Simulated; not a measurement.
# Na3BrO (Pm-3m): V_O, q = +2, part 2 of 2

Aim: the structure, spin and electronic states of V_O in Na3BrO (Pm-3m) with charge +2. The model is a cell of 60 host atoms with 1 O taken out.

Plane-wave PAW DFT, PBEsol; relaxation and single points of a defect supercell at fixed charge in a uniform background.

So far: Starting point; Relaxing the atoms, PBEsol.

## Step 3: Single point on the relaxed structure

Level of this step: plane-wave PAW DFT, PBEsol; single point of a charged defect supercell on the structure relaxed with PBEsol.

Defect states can disperse in a cell of this size, so the energy is taken again at a 2×2×2 shifted mesh, on the relaxed structure. This run also reports how far each state near the gap is spread.

The sampling is now a 2×2×2 shifted mesh.

Contents of qp2.point/input.yaml:

```yaml
crystal:
  checkpoint: "../qp2.relax.run"
  host: checkpoint
total_charge: 2
basis:
  ecutwfc: 420
  xc_grid: 2
hamiltonian:
  xc: pbesol
kpoints:
  mp_grid: { grid: [2, 2, 2], shift: [0.5, 0.5, 0.5] }
scf:
  occupations: { method: fermi_dirac, width: 0.01 }
  max_iter: 60
output:
  forces: true
  eigenvalues: true
  charged_corrections:
    epsilon: 3.26
    static_epsilon: 9.4
    defect_position: [0.666667, 0.416667, 0.75]
  eigenstates: { localisation: true }
  populations: true
  band_densities: [{ bands: [v1, v1] }, { bands: [c1, c1] }]
  write_density: true
  write_potential: true
  volumetric_format: npy
checkpoint:
  read: "../qp2.relax.run"
  write: "../qp2.point.run"
  compress: false
  write_wavefunctions: false
  write_every: 100000
```

Run with:

```console
dft run input.yaml --threads 4 --pin off --max-ram 14131MiB --backend cpu --events-out ev --progress --plain --runs-dir out
```

Numbers of over 12 decimals in the logs are rounded to 6 here.

Log:

```text
[...]
crystal.checkpoint: the structure is that of <dir>, a `relax` run, at its step 6: its result, under pbesol at a charge of 2 e; 59 atoms read, 0 with a starting moment; crystal.structure_sha256 for this input is
[...]
Crystal: 59 atoms, lattice volume = 1124.429 Å³
Basis set: ecut = 420 eV, 22007 PW (Γ), exchange–correlation on 144×180×128 points (8 copies of the dense FFT grid, shifted against one another)
Bands: 295, of which v1, the nominal top of the filled ones, is band 236 counted from 1 (235 counted from 0)
Symmetry: 1 space group operations
[...]
k-points: 4 of 8 (time reversal used)
[...]
SCF iter   6: F=-92198.537564 eV  HF=-92198.537564 eV  |F-HF|=4.94e-8  |Δ(HF+E_count)|=   8.41e-9  Δρ=2.74e-6  dr2=7.59e-8  ethr=2.12e-11  ⟨swp⟩=13.8  Hψ=7885  notcnv=0
SCF 1 converged in 6 iterations: F = -92198.537564 eV  dr2 = 7.59e-8
[...]
SCF converged after 6 iterations
Free energy (F): -92198.537564 eV
[...]
Internal energy: -92198.537564 eV  (E = F + TS)
E sigma→0 (E₀):  -92198.537564 eV
Fermi energy:    4.334803 eV
[...]
--- Forces (eV/Å), atoms counted from 1 ---
  atom   1  Na    -0.00290939    -0.00324365     0.00072132
  atom   2  Na    -0.00109719    -0.00746221    -0.00147440
  [... 6 atoms left out ...]
  atom   9  Na    -0.00071081     0.00171214     0.00522146
  [... 1 atom left out ...]
  atom  11  Br     0.00503085    -0.00267018    -0.00073900
  [... 6 atoms left out ...]
  atom  18  Na     0.00170762    -0.00264048     0.00041936
  [... 1 atom left out ...]
  atom  20  Na    -0.00808455    -0.00982494    -0.00005702
  [... 3 atoms left out ...]
  atom  24  Na    -0.00017669     0.00528155    -0.00857899
  [... 1 atom left out ...]
  atom  26  Br     0.00177760    -0.00060003    -0.00117855
  [... 12 atoms left out ...]
  atom  39  Br    -0.00236237    -0.00068706    -0.00223922
  [... 6 atoms left out ...]
  atom  46  Na    -0.00711948     0.00492813    -0.00137755
  [... 3 atoms left out ...]
  atom  50  Na     0.00295458     0.00423017     0.00306912
  [... 3 atoms left out ...]
  atom  54  Br    -0.00537104     0.00087128     0.00268333
  [... 5 atoms left out ...]
  max |Σ_I F_I| component: 7.42e-5 eV/Å
--- Charged-cell corrections in eV (Makov–Payne, q = +2.000 e, ε = 3.260 of the electrons, 9.400 with the ions) ---
[...]
E_corr1          = +2.358782  (monopole, q²α_M/2εL)
  F Makov-Payne    = n/a  (the rows are of the electrons' constant alone; dft place-levels tells what screens the charge)
[...]
--- Band table (eV) ---
[...]
[... further k-points left out ...]
--- Löwdin populations: 59 sites ---
  site symbol       q [e]
     0     Na      8.3241
     1     Na      8.3240
  [... 6 atoms left out ...]
     8     Na      8.3465
  [... 1 atom left out ...]
    10     Br      7.5250
  [... 6 atoms left out ...]
    17     Na      8.3496
  [... 1 atom left out ...]
    19     Na      8.3477
  [... 3 atoms left out ...]
    23     Na      8.3465
  [... 1 atom left out ...]
    25     Br      7.5250
  [... 12 atoms left out ...]
    38     Br      7.5250
  [... 6 atoms left out ...]
    45     Na      8.3497
  [... 3 atoms left out ...]
    49     Na      8.3477
  [... 3 atoms left out ...]
    53     Br      7.5250
  [... 5 atoms left out ...]
  spilling = 0.004158 (of n_electrons = 472.000000)
--- Band densities, each state counted as filled ---
  window                                       electrons  max residual (eV)  cut levels
  bands: [v1, v1]                               2.000000             2.3e-9           0
  bands: [c1, c1]                               2.000000             2.4e-4           0
```

Run time: 96 s. Hardware: 4 threads of Arm Neoverse V1, shared host; peak memory 5.5 GiB.

In the SCF lines HF is the Harris–Foulkes energy and dr2 the Hartree energy of the density residual, in eV; the loop may stop once dr2 is under the threshold and the program's other checks hold. Hψ counts applications of the Hamiltonian.

Under PBEsol at a 2×2×2 shifted mesh the largest force component on this structure is 0.01 eV/Å.

States next to the filling edge at the first k-point, on the run's own zero (eigenstates.tsv). The participation number counts the atoms that a state is spread over, of 59; bands count from 0.

```csv
spin,band,energy (eV),occupation,participation,largest share on,share
both,230,3.448,2.00,6.1,O59,0.36
both,231,3.463,2.00,9.8,O14,0.18
both,232,3.467,2.00,7.6,O57,0.21
both,233,3.468,2.00,9.0,O59,0.20
both,234,3.519,2.00,11.7,O57,0.15
both,235,3.533,2.00,8.5,O59,0.25
both,236,5.163,0.00,12.6,Na9,0.12
both,237,6.428,0.00,55.1,Na20,0.03
both,238,6.820,0.00,46.5,Na4,0.05
both,239,7.230,0.00,44.9,Na9,0.04
both,240,7.506,0.00,49.4,Na23,0.04
```

Under PBEsol at the first k-point of a 2×2×2 shifted mesh, the highest filled state is spread over 9 of 59 atoms, and the lowest empty one, 1.63 eV above it, is spread over 13 of 59 atoms.

Valence electrons by atom (Löwdin), nearest atoms first, with the excess over far atoms of the same element, which can also hold differences between inequivalent host sites (the log counts sites from 0):

```csv
atom,distance from the centre (Å),electrons,excess
Na9,2.44,8.346,0.021
Na24,2.45,8.346,0.021
Na50,2.52,8.348,0.022
Na20,2.52,8.348,0.022
Na46,2.56,8.350,0.025
Na18,2.57,8.350,0.024
Br11,3.60,7.525,0.003
Br26,3.60,7.525,0.003
```

Smooth density of the highest filled band in the bc plane at fractional x = 0.667, through the centre, with atoms of Na and Br and O within 0.45 Å of it.

Ten steps, logarithmic in the rise over the least value, from '0' (0.00 Å⁻³) to '9' (0.29 Å⁻³), each cell a mean:
```
000000000000000000000000000000001100
000000000000000000000000000000000000
000000000000000000000000000000111111
100000000000000000000000000001233432
210000000000000000000000000001357764
210000000000000000000000000012369985
210000000000000000000000000011368874
210000000000000000000000000001245543
100000000000000000000000000000122221
000000000000000000000000000000001110
000000000000000000000000000000000000
000000000000000000000000000000001100
000000000000000000000000000000000100
000000000000000000000000000000000000
000000000000000000000000000000001110
000000000000011110000000000000012321
000000000000013421000000000000025541
000000000000124531000000000000026741
000000000000124431000000000000025641
000000000000012211000000000000024431
000000000000000100000000000000011210
000000000000000000000000000000000000
000000000000000000000000000000000000
000000000000000000000000000000001100
```
Columns run along b (12.8 Å), rows up along c (9.1 Å). Atoms in or near the plane, at fractional coordinates: Na at (0.42, 0.02), Br at (0.19, 0.98), O at (0.42, 0.25), Na at (0.42, 0.48), Br at (0.19, 0.52), Na at (0.92, 0.00), Br at (0.65, 0.98), O at (0.92, 0.25), Na at (0.92, 0.50), Br at (0.65, 0.52), O at (0.92, 0.75).

Smooth density of the lowest empty band in the bc plane at fractional x = 0.667, through the centre, with atoms of Na and Br and O within 0.45 Å of it.

Ten steps, logarithmic in the rise over the least value, from '0' (0.000 Å⁻³) to '9' (0.084 Å⁻³), each cell a mean:
```
122333056513445644412662233321101100
111112566325666666541566311211100000
011002453146788888753245310110000000
000001111467899998875212100000000000
000000013578999999876420000000012221
000000024578999999886531000000134442
000000013578999999876421000000124331
000000002468899999875310000000011110
000001332257889988764123200000000000
111102565236777877652366411111000000
112221366414555555532665122221100000
123444236512336843213650444322101100
123455424300115631102432555432101101
123444311100013410000112454322100001
122333310000001110000002343321100000
112232210000012321000011232221112211
111222111000025631000011222211135542
111122111000015630000111122111246763
111222111000025641000011222111146653
112222211000024431000011222211123331
112333210000011110000012333221111110
123344310000001210000002444321100000
123455423200113421001322454332100001
123455425411226742102542554332101101
```
Columns run along b (12.8 Å), rows up along c (9.1 Å). Atoms in or near the plane, at fractional coordinates: Na at (0.42, 0.02), Br at (0.19, 0.98), O at (0.42, 0.25), Na at (0.42, 0.48), Br at (0.19, 0.52), Na at (0.92, 0.00), Br at (0.65, 0.98), O at (0.92, 0.25), Na at (0.92, 0.50), Br at (0.65, 0.52), O at (0.92, 0.75).

Valence density in the bc plane at fractional x = 0.667, through the centre, with atoms of Na and Br and O within 0.45 Å of it. It is the smooth field of the valence electrons, not physical close to the nuclei.

Values in e/Å³, 13 rows by 16 columns, each cell a mean:
```
 0  0  1  1  0  0  2  1  0  1  1  1  0  0  5  2
 0  0  1  1  0  0  0  0  0  0  1  0  0  0  0  0
 0  0  0  0  0  0  0  0  0  0  0  0  0  0  3  1
 0  0  0  0  0  0  0  0  0  0  0  0  0  0  4  2
 0  0  0  0  0  0  0  0  0  0  0  0  0  0  0  0
 0  0  1  1  0  0  1  0  0  1  1  1  0  0  3  1
 0  0  1  1  0  0 11  4  0  1  1  1  0  0 11  4
 0  0  0  1  0  0  2  1  0  0  1  0  0  0  1  0
 0  0  0  0  0  0  1  1  0  0  0  0  0  0  1  1
 0  0  0  0  0  0  5  2  0  0  0  0  0  0  5  2
 0  0  0  0  0  0  2  1  0  0  0  0  0  0  2  1
 0  0  0  0  0  0  1  0  0  0  0  0  0  0  0  0
 0  0  1  1  0  0 11  4  0  1  1  1  0  0  9  3
```
Columns run along b (12.8 Å), rows up along c (9.1 Å). Atoms in or near the plane, at fractional coordinates: Na at (0.42, 0.02), Br at (0.19, 0.98), O at (0.42, 0.25), Na at (0.42, 0.48), Br at (0.19, 0.52), Na at (0.92, 0.00), Br at (0.65, 0.98), O at (0.92, 0.25), Na at (0.92, 0.50), Br at (0.65, 0.52), O at (0.92, 0.75).

From the caveats of place-levels on the PBEsol run of this state at a 2×2×2 shifted mesh, each cut to its opening words:

- charge +2: it parts from the run at its places by a charge that spreads by about 2.2 Å along one vector (1.6 Å or more is wide), by its potential at epsilon 3.26, taken [...]
- charge +2: its alignment with the host at atomic sites is doubtful: the mean over the far sites moves by +0.1633 eV from their farther parts to their nearer, more than [...]
- charge +2: the far atoms show a dipole or second moment of the defect's charge, for which the correction takes or leaves out 0.053 eV: further moments aren't read, and [...]

## Step 4: Results

```
charge                                                                 : +2
total moment                                                           : none, the run has no spin polarisation
energy gained in the first finished relaxation of this state as set up : 1.80 eV, from the randomly displaced start
largest displacement from the ideal sites                              : 0.33 Å
atoms nearest to the centre                                            : Na 2.44, Na 2.45, Na 2.52, Na 2.52, Na 2.56, Na 2.57 Å
highest filled state at the first k-point                              : spread over 9 of 59 atoms
lowest empty state at the first k-point                                : 1.63 eV above it, spread over 13 of 59 atoms
```

At charge +2 the cell relaxes by 1.80 eV from its start (a figure that depends in part on that start) in its first finished relaxation; after the last one (PBEsol) atoms stand up to 0.33 Å from the ideal sites; at the first k-point the highest filled state is spread over 9 of 59 atoms and the lowest empty one lies 1.63 eV above it. place-levels (PBEsol) holds charge +2 at 0 μB, and puts (+2/+1) at 0.58 eV above the valence top, with a gap of 1.94 eV. The energy fell by 1.798 eV from the randomly displaced start; against the sites as typed, Br26 ends farthest off, by 0.33 Å, once the mean shift is taken out. Against a neutral run at the same places, place-levels reads the difference in charge as wide (2.24 Å where it is widest against the cell, wide from 1.57 Å); the carrier so read can be that of either run. What this leaves open: PBEsol makes the gap too small and tends to spread out bound carriers.

[Logs are printed without paths, hosts, clocks, repeated set-up lines and the standing remarks that a program may print on its own settings, such as how far it seeks lower states.]

[Hosts, paths, dates, database ids (printed as entryN), source tags and the programs' standing remarks are cut or masked in the printed files.]

[A defect's name tells the site on which it was built; relaxed atoms can leave that site.]

[For some hosts the program warned that the k-mesh of the response run may be too coarse for force constants and the static dielectric constant; such warnings are not shown here.]
